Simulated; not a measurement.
# How Li2HfF6 absorbs and reflects light, part 2 of 2

Wanted: where Li2HfF6 starts to absorb, how strongly, and its refractive index.

DFT, PBE, plane-wave PAW, default files, scalar-relativistic, independent-particle optical response without local fields.

So far, electronic dielectric constant ε∞, mean over x, y and z (by symmetry where fewer were run): step 3 (spectrum) 2.48.

### Step 4. Static response with local fields

Perturbation theory gives the static response with local fields and the functional's kernel, and it needs no empty bands.

This step: DFT, PBE, plane-wave PAW, default files, scalar-relativistic, static field response by perturbation theory with local fields.

input.yaml

```yaml
crystal:
  lattice:
    - [4.9748, 0.0, 0.0]
    - [-2.4874, 4.3083031787, 0.0]
    - [0.0, 0.0, 4.6449]
  atoms:
    - { symbol: Hf, position: [0.0, 0.0, 0.0] }
    - { symbol: F, position: [0.0, 0.6722, 0.7446] }
    - { symbol: F, position: [0.3278, 0.3278, 0.7446] }
    - { symbol: F, position: [0.6722, 0.0, 0.7446] }
    - { symbol: F, position: [0.3278, 0.0, 0.2554] }
    - { symbol: F, position: [0.6722, 0.6722, 0.2554] }
    - { symbol: F, position: [0.0, 0.3278, 0.2554] }
    - { symbol: Li, position: [0.6666666667, 0.3333333333, 0.5] }
    - { symbol: Li, position: [0.3333333333, 0.6666666667, 0.5] }
kpoints:
  mp_grid: { grid: [5, 5, 5] }
scf:
  occupations: { method: fixed }
hamiltonian:
  xc: pbe
  pseudopotentials: { kind: paw }
dielectric: {}
```

Launch:

```console
dft run input.yaml --threads 4 --pin off --max-ram 8192MiB --backend cpu --events-out ev --progress --plain --runs-dir out
```

Numbers of over 12 decimals in the logs are rounded to 6 here.

The log of the run:

```text
[...]
Crystal: 9 atoms, lattice volume = 99.554 Å³
Basis set: ecut = 420 eV, 1941 PW (Γ), exchange–correlation on 72×72×64 points (8 copies of the dense FFT grid, shifted against one another)
Bands: 46, of which v1, the nominal top of the filled ones, is band 37 counted from 1 (36 counted from 0)
Symmetry: 12 space group operations
k-points: 39 of 125 (irreducible under 2 space group operations, time reversal used)
[...]
SCF iter   1: F=—  HF=-20995.198096 eV  |F-HF|=—  |Δ(HF+E_count)|=         —  Δρ=7.14e-4  dr2=7.92e-5  ethr=1.77e-3  ⟨swp⟩=4.0  Hψ=5523  notcnv=0  defer=233
[...]
SCF iter   9: F=-20995.201024 eV  HF=-20995.201024 eV  |F-HF|=3.64e-12  |Δ(HF+E_count)|=  6.73e-10  Δρ=1.12e-7  dr2=1.12e-11  ethr=1.00e-12  ⟨swp⟩=9.9  Hψ=7038  notcnv=0
SCF 1 converged in 9 iterations: F = -20995.201024 eV  dr2 = 1.12e-11
[...]
DFPT response loops at Γ: preconditioner auto → none (the input reference at scf.mixing.eps_inf says where Resta's filter doesn't serve); β = 0.50; Broyden in place of MSR1
SCF converged after 9 iterations
Free energy (F): -20995.201024 eV
[...]
Internal energy: -20995.201024 eV  (E = F + TS)
E sigma→0 (E₀):  -20995.201024 eV
Fermi energy:    3.068859 eV
[...]
--- Band table (eV; the first three rows and the last of 39) ---
  k-point 0: bands = [... 33 lower, 2.7758, 2.9922, 2.9922, 3.0689, 10.9940, 10.9975, 10.9975, 11.4759, ... 5 higher]
  k-point 1: bands = [... 33 lower, 2.8678, 2.8678, 2.9795, 2.9795, 10.9731, 10.9731, 11.0454, 11.8856, ... 5 higher]
  k-point 2: bands = [... 33 lower, 2.9714, 2.9714, 2.9992, 2.9992, 10.9325, 10.9325, 11.1327, 12.7740, ... 5 higher]
  k-point 38: bands = [... 33 lower, 2.6355, 2.8045, 2.9065, 3.0053, 10.7995, 10.8806, 10.9178, 13.2089, ... 5 higher]
--- Dielectric response (ions clamped): 2 representative field directions + reference, on 39 of 125 k-points (Σ response iterations 17) ---
  k mesh reduced under 2 symmetry operations, with k and −k counted as one. Each operation leaves every solved perturbation unchanged. A smaller set is not considered because the run solves the response to a homogeneous field
  ε∞ (high-frequency dielectric tensor):
        2.291589     0.000000     0.000000
       -0.000000     2.291589     0.000000
        0.000000     0.000000     2.319767
  Born effective charges Z* (e; rows j = field, columns β = displacement):
    site 0:
         4.45450    0.00000   -0.00000
         0.00000    4.45450   -0.00000
        -0.00000    0.00000    4.51525
    site 1:
        -0.95634    0.30252    0.28744
         0.30252   -1.30566   -0.49786
         0.27912   -0.48344   -1.16953
    site 2:
        -0.95634   -0.30252    0.28744
        -0.30252   -1.30566    0.49786
         0.27912    0.48344   -1.16953
    site 3:
        -1.48032    0.00000   -0.57488
         0.00000   -0.78168   -0.00000
        -0.55823    0.00000   -1.16953
    site 4:
        -1.48032    0.00000   -0.57488
         0.00000   -0.78168   -0.00000
        -0.55823    0.00000   -1.16953
    site 5:
        -0.95634   -0.30252    0.28744
        -0.30252   -1.30566    0.49786
         0.27912    0.48344   -1.16953
    site 6:
        -0.95634    0.30252    0.28744
         0.30252   -1.30566   -0.49786
         0.27912   -0.48344   -1.16953
    site 7:
         1.16574    0.00000   -0.00000
         0.00000    1.16574   -0.00000
        -0.00000    0.00000    1.25096
    site 8:
         1.16574    0.00000   -0.00000
         0.00000    1.16574   -0.00000
        -0.00000    0.00000    1.25096
  Z* charge neutrality: 3.020e-5 e pre-enforcement
  k-mesh period / interband length: 23.2 Å / 0.85 Å = 27.22 at k = (0.0000, 0.0000, 0.0000), direct gap 7.925 eV — 14 or more, which is no proof of convergence
```

The job ended after 20 s (4 threads of AMD EPYC 7R13 (Zen 3), shared host; peak memory 1 GiB).

This step gave:

| Quantity | Value |
| --- | --- |
| electronic dielectric constant ε∞, mean over x, y and z (by symmetry where fewer were run) | 2.301 |

ε∞ with local fields:

```
2.29 0.00 0.00
0.00 2.29 0.00
0.00 0.00 2.32
```

Diagonal elements. Born, by row:

```csv
atom,Z*xx (e),Z*yy (e),Z*zz (e)
Hf1,4.454,4.454,4.515
F2,-0.956,-1.306,-1.17
F3,-0.956,-1.306,-1.17
F4,-1.48,-0.782,-1.17
F5,-1.48,-0.782,-1.17
F6,-0.956,-1.306,-1.17
F7,-0.956,-1.306,-1.17
Li8,1.166,1.166,1.251
Li9,1.166,1.166,1.251
```

Mean Born charges are Hf +4.47, F -1.14 and Li +1.19, against formal valences of +4, -1 and +1. The largest lies a little above its ionic value.

### Step 5. Results

| Quantity | Value |
| --- | --- |
| gap on the path | 7.61 eV |
| least direct gap on the path | 7.72 eV |
| electronic dielectric constant ε∞, mean over x, y and z (by symmetry where fewer were run) (independent particles) | 2.48 |
| absorption onset, first axis (α over 10⁴ cm⁻¹, or the direct gap if that lies higher) | 7.72 eV |
| main peak of Im epsilon, first axis | 8.39 eV |
| electronic dielectric constant ε∞, mean over x, y and z (by symmetry where fewer were run) (static response with local fields) | 2.30 |

In words: At this level (PBE, independent particles) Li2HfF6 has a mean ε∞ = 2.48 (2.30 with local fields) and n = 1.57 at 1550 nm (E ∥ x); absorption sets in near 7.7 eV, and Im ε peaks at 8.4 eV (E ∥ x). The gap is indirect (7.61 eV), so absorption without phonons can begin only at the direct gap of 7.72 eV. Absorption passes 10⁴ cm⁻¹ from the direct gap on, 7.72 eV, in the ultraviolet, so the visible is passed. Distinct maxima of Im ε, read by a parabola through the highest points, lie at 8.39 eV (5.0) and 12.45 eV (3.3) for E ∥ x or y. The static values by axis are 2.47 (xy), 2.50 (z). The f-sum over the summed bands holds 26.5 of the cell's 74 electrons outside the frozen cores, 38 of which lie in bands more than 12 eV below the Fermi level, whose transitions come at higher energies. Up to 14 eV the strength has a mean oscillator energy of 10.6 eV, and these transitions give 54 % of ε∞ − 1 along x; the rest comes from higher ones. A film 1 µm thick would pass 90 % of daylight and look colourless in transmission (x = 0.313, y = 0.329). With local fields and the functional's kernel the static response is 2.30 against 2.48 for independent particles (-7 %). In the base spectrum excitons and phonon-assisted transitions are missing, and so are local fields; PBE gaps are as a rule too small, which pulls the onset down and ε∞ up. In the base run ε includes the program's bounded estimate of what the bands above those summed add. Spin-orbit coupling is left out although heavy atoms are present.

[Logs are printed without paths, hosts, clocks, repeated set-up lines and the standing remarks that a program may print on its own settings, such as how far it seeks lower states.]

[Hosts, paths, dates, database ids (printed as entryN), source tags and the programs' standing remarks are cut or masked in the printed files.]
